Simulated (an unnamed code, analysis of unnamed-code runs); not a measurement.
# A defect in a sheet: As_O (site 2) in monolayer As2O3, part 3 of 3

We look for the structure, spin, formation energy and gap states of neutral As_O (site 2) in monolayer As2O3. Model: a cell of 60 host atoms with 1 O taken out and 1 As put in.

unnamed code; plane-wave PAW DFT, PBE; supercells relaxed in a periodic cell with vacuum, the primitive cell and the final single points with the Coulomb interaction cut along the normal.

So far, gap on the k-mesh (eV): step 4 (band edges against the vacuum level) 3.98.

### 6. Energies and states on the vacuum scale

Level of this step: plane-wave PAW DFT, PBE, Coulomb cut-off along the normal; single point of a defect in a monolayer on the structure relaxed with PBE (unnamed code).

Single points with the cut-off give energies without the images along the normal, and levels against the vacuum; the images in the plane remain.

The cell differs from the one that the last finished run ended in (c 16.000 → 31.000 Å).

File q0_M1.point.pbe/input.yaml:

```yaml
crystal:
  lattice:
    - [16.76885073, 0.0, 0.0]
    - [0.0, 14.11410826, 0.0]
    - [0.0, 0.0, 31.0]
  atoms:
    - { symbol: As, position: [0.00800953, 0.00491231, 0.46253648] }
    - { symbol: As, position: [0.45965882, 0.16702992, 0.53579075] }
[... 9 atom lines left out ...]
    - { symbol: As, position: [0.49147125, 0.50882137, 0.54063988] }
[... 1 atom line left out ...]
    - { symbol: As, position: [0.2918118, 0.47941201, 0.50009594] }
    - { symbol: O, position: [0.46223013, 0.55811029, 0.48768561] }
[... 2 atom lines left out ...]
    - { symbol: As, position: [0.35477263, 0.50487418, 0.57274426] }
    - { symbol: O, position: [0.2568088, 0.60085972, 0.49242185] }
    - { symbol: O, position: [0.19731104, 0.43554937, 0.52339101] }
[... 39 atom lines left out ...]
    - { symbol: O, position: [0.7027096, 0.77631846, 0.50589913] }
  periodic: [true, true, false]
basis:
  ecutwfc: 420
  xc_grid: 2
hamiltonian:
  xc: pbe
kpoints:
  mp_grid: { grid: [1, 1, 1] }
magnetization:
  spin_polarized: true
  initial_magnetization: 1
  spin_locking: { lock_magnetization: hard }
scf:
  occupations: { method: fixed }
  max_iter: 60
output:
  forces: true
  eigenvalues: true
  eigenstates: { localisation: true }
  populations: true
  band_densities: [{ bands: [v1, v1] }, { bands: [c1, c1] }]
  write_density: true
  write_potential: true
  volumetric_format: npy
checkpoint:
  write: "../q0_M1.point.pbe.run"
  compress: false
  write_wavefunctions: false
  write_every: 100000
```

Launch:

```
$ dft run input.yaml --threads 8 --pin off --max-ram 13189MiB --backend cpu --events-out ev --progress --plain --runs-dir out
```

Numbers of over 12 decimals in the logs are rounded to 6 here.

The log of the run:

```text
[...]
Crystal: 60 atoms, lattice volume = 7336.999 Å³
Basis set: ecut = 420 eV, 143481 PW (Γ), exchange–correlation on 240×192×432 points (8 copies of the dense FFT grid, shifted against one another)
Bands: 353, of which v1, the nominal top of the filled ones, is band 293 counted from 1 (292 counted from 0)
Symmetry: 1 space group operations
[...]
k-points: 1
[...]
Starting moments: Σ|m| = 1 μB on 60 of 60 sites
[...]
SCF iter   1: F=—  HF=-141299.872544 eV  |F-HF|=—  |Δ(HF+E_count)|=         —  Δρ=2.63e-2 (↑2.58e-2 ↓2.63e-2)  dr2=2.04e2  dr2_m=1.35e-1  M=1.000 μB ∫|m|=1.086 μB  β_m=0.30  ethr=3.10e-3  ⟨swp⟩=6.0  Hψ=2338  notcnv=0  defer=106
[...]
SCF iter  16: F=-141244.937645 eV  HF=-141244.937645 eV  |F-HF|=3.49e-10  |Δ(HF+E_count)|=   3.46e-9  Δρ=1.09e-7 (↑1.02e-7 ↓1.09e-7)  dr2=1.72e-9  dr2_m=3.90e-10  M=1.000 μB ∫|m|=1.129 μB  ethr=1.00e-12  ⟨swp⟩=9.0  Hψ=3530  notcnv=0
SCF 1 converged in 16 iterations: F = -141244.937645 eV  dr2 = 1.72e-9
[...]
SCF converged after 16 iterations
Stability checked in part: among states of this total moment the steps that led to this state did not find it unstable. No probe was made; neither looks for a lower state of another moment (fixed_total_moment; see scf.lower_state_search)
Magnetization: 1.0000 μB (293.0000 up, 292.0000 down)
Absolute magnetization: 1.1268 μB (∫|ρ↑−ρ↓|, with the PAW one-centre terms)
[...]
Per-site moments (μB) at R_I (Å): [(4.98346739926099e-7, 0.740305), (3.391853769161439e-5, 0.740764), (-0.000121091, 0.745111), [... 57 left out ...]
Free energy (F): -141244.937645 eV
[...]
Internal energy: -141244.937645 eV  (E = F + TS)
E sigma→0 (E₀):  -141244.937645 eV
Fermi energy:    -5.670164 (↑ -5.788249, ↓ -5.670164) eV
[...]
--- Forces (eV/Å), atoms counted from 1 ---
  atom   1  As    -0.00045900     0.00354642    -0.00095379
  atom   2  As     0.00973724     0.00669273     0.00013592
  atom   3  As     0.00148828    -0.00171007     0.00348996
  [... 5 atoms left out ...]
  atom   9  O      0.00203363     0.00830071     0.00741361
  [... 2 atoms left out ...]
  atom  12  As    -0.01461497     0.00684507    -0.00391443
  [... 1 atom left out ...]
  atom  14  As     0.00292834    -0.00592431    -0.01088985
  atom  15  O     -0.00015375    -0.00409386     0.00302121
  atom  16  O      0.00416053    -0.01205678     0.00296313
  [... 1 atom left out ...]
  atom  18  As     0.00037208    -0.00157337     0.00726871
  atom  19  O      0.00879742     0.00164525    -0.00157780
  atom  20  O      0.00198136     0.00649544     0.00290463
  [... 20 atoms left out ...]
  atom  41  As    -0.00195902     0.00386114     0.00319893
  [... 19 atoms left out ...]
  max |Σ_I F_I| component: 2.64e-5 eV/Å
--- Band table (eV) ---
[...]
° read free of the cell's end (the report's vacuum.weakly_bound_levels)
  °? not known for the slab's own: over its row's bound_up_to_ev there, or no deeper under its free states than its continued_xc_part_ev in size
--- Löwdin populations: 60 sites ---
  site symbol       q [e]    m [muB]
     0     As     13.8094     0.0000
     1     As     13.8081    -0.0001
     2     As     13.8111    -0.0008
  [... 5 atoms left out ...]
     8      O      6.6948     0.0012
  [... 2 atoms left out ...]
    11     As     14.1828    -0.0086
  [... 1 atom left out ...]
    13     As     14.1249    -0.0189
    14      O      6.6922     0.0127
    15      O      6.7108     0.0161
  [... 1 atom left out ...]
    17     As     15.0284     0.9523
    18      O      6.6787     0.0249
    19      O      6.6964     0.0049
  [... 20 atoms left out ...]
    40     As     13.8019     0.0031
  [... 19 atoms left out ...]
  spilling = 0.005899 (of n_electrons = 585.000000)
--- Band densities, each state counted as filled ---
  window                                       electrons  max residual (eV)  cut levels
  bands: [v1, v1]                    1.000000 + 1.000000             3.5e-4           0
  bands: [c1, c1]                    1.000000 + 1.000000             3.8e-4           0
```

The job ended after 5 min (8 threads of Arm Neoverse N1, shared host; peak memory 8.6 GiB).

With the cut-off the largest force on the relaxed structure is 0.017 eV/Å, so the structure stays at rest.

From eigenstates.tsv, first k-point; energies on the run's zero. The participation number counts the atoms that a state is spread over, of 60; bands count from 0.

```
spin  band  energy (eV)  occupation  participation  largest share on  share
down   286       -6.616        1.00           32.1              As53   0.07
down   287       -6.580        1.00           33.9               O28   0.05
down   288       -6.343        1.00           23.3               As4   0.09
down   289       -6.202        1.00           31.8              As53   0.05
down   290       -5.815        1.00            4.2              As18   0.35
down   291       -5.670        1.00            4.9              As18   0.31
down   292       -4.546        0.00            1.8              As18   0.73
down   293       -2.280        0.00           20.2              As12   0.14
down   294       -2.248        0.00           18.4              As18   0.14
down   295       -2.160        0.00           37.9              As12   0.06
down   296       -2.077        0.00           24.6              As42   0.08
  up   287       -6.581        1.00           34.0               O28   0.05
  up   288       -6.354        1.00           23.2               As4   0.09
  up   289       -6.204        1.00           31.1              As53   0.05
  up   290       -5.949        1.00            4.5              As18   0.36
  up   291       -5.814        1.00            2.0              As18   0.70
  up   292       -5.788        1.00            4.6              As18   0.38
  up   293       -2.312        0.00           14.3              As12   0.19
  up   294       -2.304        0.00           14.7              As18   0.17
  up   295       -2.177        0.00           35.2              As12   0.08
  up   296       -2.089        0.00           27.5              As21   0.09
  up   297       -2.055        0.00           37.7              As14   0.06
```

Under PBE at the zone centre alone, the highest filled state is spin down, spread over 5 of 60 atoms, and the lowest empty one, 1.12 eV above it, is spin down, spread over 2 of 60 atoms.

Valence electrons by atom (Löwdin), nearest atoms first, with the excess over far atoms of the same element, which can also hold differences between inequivalent host sites (the log counts sites from 0):

```
atom  distance from the centre (Å)  electrons  excess
As18                          1.26     15.028   1.221
As14                          1.46     14.125   0.317
As12                          2.37     14.183   0.375
 O15                          2.57      6.692  -0.008
 O19                          2.67      6.679  -0.022
 O20                          2.70      6.696  -0.004
 O16                          2.74      6.711   0.010
  O9                          3.48      6.695  -0.006
```

The largest moments in the atoms' spheres: As18 0.40, O19 0.02, O16 0.02, O15 0.01, As14 0.00, O20 0.00 μB.

Spin density in the ca plane at fractional y = 0.480, through the centre, with atoms of As and O within 0.45 Å of it.

Ten even steps from '0' (-0.011 e/Å³) to '9' (0.075 e/Å³), each cell a mean:
```
11111111111111111111111111111111111111111111
11111111111111111111111111111111111111111111
11111111111111111111111111111111111111111111
11111111111111111111111111111111111111111111
11111111111111111111111111111111111111111111
11111111111111111111111111111111111111111111
11111111111111111111111111111111111111111111
11111111111111111111111111111111111111111111
11111111111111111111111111111111111111111111
11111111111111111111111111111111111111111111
11111111111111111111100011111111111111111111
11111111111111111111101111111111111111111111
11111111111111111111110011111111111111111111
11111111111111111111100012322111111111111111
11111111111111111111111258984211111111111111
11111111111111111111000265695211111111111111
11111111111111110011100123432111111111111111
11111111111111110001100111111111111111111111
11111111111111111111111111111111111111111111
11111111111111111111111111111111111111111111
11111111111111111111111111111111111111111111
11111111111111111111111111111111111111111111
11111111111111111111111111111111111111111111
11111111111111111111111111111111111111111111
```
Columns run along c (16.0 Å, from fractional 0.28 to 0.79 of the cell), rows up along a (16.8 Å). Atoms in or near the plane, at fractional coordinates: As at (0.54, 0.49), As at (0.50, 0.29), As at (0.57, 0.35), As at (0.53, 0.96), As at (0.48, 0.79), O at (0.53, 0.85).

Valence density in the ca plane at fractional y = 0.480, through the centre, with atoms of As and O within 0.45 Å of it. It is the smooth field of the valence electrons, not physical close to the nuclei.

Ten steps, logarithmic in the rise over the least value, from '0' (0 e/Å³) to '9' (17 e/Å³), each cell a mean:
```
00000000000000001112368632000000000000000000
00000000000000000111367631000000000000000000
00000000000000000001355421000000000000000000
00000000000000012333577631000000000000000000
00000000000000136997444310000000000000000000
00000000000000125896311000000000000000000000
00000000000000001234432000000000000000000000
00000000000000000124442000000000000000000000
00000000000000000001110000000000000000000000
00000000000000000000000000000000000000000000
00000000000000000000012211000000000000000000
00000000000000000001136752100000000000000000
00000000000000000111236753100000000000000000
00000000000000000011112322210000000000000000
00000000000000000000011245632100000000000000
00000000000000000123322358852100000000000000
00000000000000001379953233321000000000000000
00000000000000001368852111000000000000000000
00000000000000000112343210000000000000000000
00000000000000000001344210000000000000000000
00000000000000000000111000000000000000000000
00000000000000000000000000000000000000000000
00000000000000000000000000000000000000000000
00000000000000000001122210000000000000000000
```
Columns run along c (16.0 Å, from fractional 0.28 to 0.79 of the cell), rows up along a (16.8 Å). Atoms in or near the plane, at fractional coordinates: As at (0.54, 0.49), As at (0.50, 0.29), As at (0.57, 0.35), As at (0.53, 0.96), As at (0.48, 0.79), O at (0.53, 0.85).

Electrostatic potential energy in the ca plane at fractional y = 0.480, through the centre, with atoms of As and O within 0.45 Å of it. With pseudopotentials it is smooth inside the atoms' cores, unlike the true potential.

Values in eV, 13 rows by 16 columns, each cell a mean:
```
  0   0   0   0   0   0  -2 -16 -14  -5   0   0   0   0   0   0
  0   0   0   0   0  -1  -5 -13 -16  -1   0   0   0   0   0   0
  0   0   0   0   0  -9  -8 -16  -6   0   0   0   0   0   0   0
  0   0   0   0   0  -4 -11 -14   0   0   0   0   0   0   0   0
  0   0   0   0   0   0   0  -2   0   0   0   0   0   0   0   0
  0   0   0   0   0   0   0  -3  -6  -2   0   0   0   0   0   0
  0   0   0   0   0   0  -1 -12 -15 -10  -1   0   0   0   0   0
  0   0   0   0   0   0  -1  -4 -11 -12  -4   0   0   0   0   0
  0   0   0   0   0  -1  -9 -11 -13 -12  -8   0   0   0   0   0
  0   0   0   0   0  -1 -12 -12  -6  -3  -1   0   0   0   0   0
  0   0   0   0   0   0  -1  -7  -3   0   0   0   0   0   0   0
  0   0   0   0   0   0   0   0   0   0   0   0   0   0   0   0
  0   0   0   0   0   0  -1  -5  -7  -1   0   0   0   0   0   0
```
Columns run along c (16.0 Å, from fractional 0.28 to 0.79 of the cell; values clipped at the 3rd and 97th percentile), rows up along a (16.8 Å). Atoms in or near the plane, at fractional coordinates: As at (0.54, 0.49), As at (0.50, 0.29), As at (0.57, 0.35), As at (0.53, 0.96), As at (0.48, 0.79), O at (0.53, 0.85).

Formation energy from total energies, with O (O2 molecule) and As (grey arsenic (A7)) as references:

```
total moment (μB)  formation energy (eV)
                1                   3.82
```

At the limits that the elements set: 1.83 eV (As-rich) and 6.80 eV (O-rich); other compounds of these elements are not counted.

Levels in the gap that spread over about a quarter of the atoms at most (wider ones, and those within about 0.1 eV of an edge, are left out):

```
spin  occupation  above the perfect sheet's valence top (eV)  atoms it spreads over
down        1.00                                        0.37                    4.2
down        1.00                                        0.52                    4.9
down        0.00                                        1.64                    1.8
  up        1.00                                        0.24                    4.5
  up        1.00                                        0.37                    2.0
  up        1.00                                        0.40                    4.6
  up        0.00                                        3.87                   14.3
```

### 7. Outcome

| Property | Result |
| --- | --- |
| valence top of the perfect sheet below vacuum | 6.19 eV |
| gap of the perfect sheet (PBE) | 3.98 eV |
| largest displacement, common shift taken out | 1.27 Å |
| atoms nearest to the centre | As 1.26, As 1.46, As 2.37, O 2.57, O 2.67, O 2.70, O 2.74 Å |
| formation energy, elements as references (PBE) | 3.82 eV |
| moment of the lowest state among those obtained | 1 μB |
| levels over 0.1 eV inside the gap, on about a quarter of the atoms or fewer | 7 |

Under PBE the neutral defect costs 3.82 eV against the perfect sheet and the elements' reference phases, with the moment held at 1 μB, the only one obtained. 7 localised Kohn–Sham levels lie inside the gap, counting those on about a quarter of the atoms or fewer and clear of the band edges; the highest filled one is 0.52 eV above the valence top; the lowest empty one is 2.34 eV below the conduction bottom. What this leaves open: the images lie 14.1 Å apart in the plane; semilocal functionals make the gap too small and spread bound carriers; Kohn–Sham levels are not transition levels, and excitons, strong in sheets, are left out; the binding of the gas molecule that sets a chemical potential is uncorrected; a free-standing sheet, no substrate.

[Logs are printed without paths, hosts, clocks, repeated set-up lines and the standing remarks that a program may print on its own settings, such as how far it seeks lower states.]

[Hosts, paths, dates, database ids (printed as entryN), source tags and the programs' standing remarks are cut or masked in the printed files.]

[Maps of the electrostatic potential energy from the unnamed code leave out the sawtooth potential of an applied field or a dipole correction, so their vacuum need not be flat.]
